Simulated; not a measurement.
```
! title: TePt (R-3m): phonon-mediated transition temperature
! method: DFT PBEsol, scalar-relativistic, plane waves, PAW
! program: unnamed code
! settings of one run: cutoff 420 eV, 6×6×6 k-mesh, Methfessel-Paxton occupations, smearing width 0.2 eV, 12×12×12 scattering mesh, 3×3×3 q-mesh
! cost: 6 runs, 26 min in all on 8 threads of Arm Neoverse V2, shared host (the runs of this entry)
! notes: The program’s warnings: eigensolver not converged and phonon interpolation lacks quadrupole term. The resistivity is not converged: the component that moves most changes by 18 % between the two finest meshes at 300 K. No spin–orbit coupling, which matters for Pt. By the run’s own test λ is not converged in the fine mesh: it moves by 5 % between the two finest. The run’s transport test calls it not converged in the mesh; ρ(300 K) moves by 18 % in the component that moves most. These meshes are coarse. μ* is a typed number, phonons are harmonic, and spin fluctuations are left out; at μ* = 0.13 McMillan’s formula turns 1 % in λ into about 6.4 % in Tc.
! meshes: q 3×3×3, k 6×6×6, scattering 12×12×12
! coupling constant λ: 0.440
! log mean phonon energy ħω_log: 9.31 meV
! Allen–Dynes Tc at μ* = 0.1: 0.76 K
! Allen–Dynes Tc at μ* = 0.13: 0.389 K
! anisotropic Eliashberg Tc at μ* = 0.1: 0.664 K
! anisotropic Eliashberg Tc at μ* = 0.13: 0.332 K
CELL_PARAMETERS angstrom
1.98043 1.14340 6.62782
-1.98043 1.14340 6.62782
0.00000 -2.28681 6.62782
ATOMIC_POSITIONS crystal
Te 0.59838 0.59838 0.59838
Te 0.40162 0.40162 0.40162
Pt 0.86992 0.86992 0.86992
Pt 0.13008 0.13008 0.13008
```

[Logs are printed without paths, hosts, clocks, repeated set-up lines and the standing remarks that a program may print on its own settings, such as how far it seeks lower states.]

[Hosts, paths, dates, database ids (printed as entryN), source tags and the programs' standing remarks are cut or masked in the printed files.]
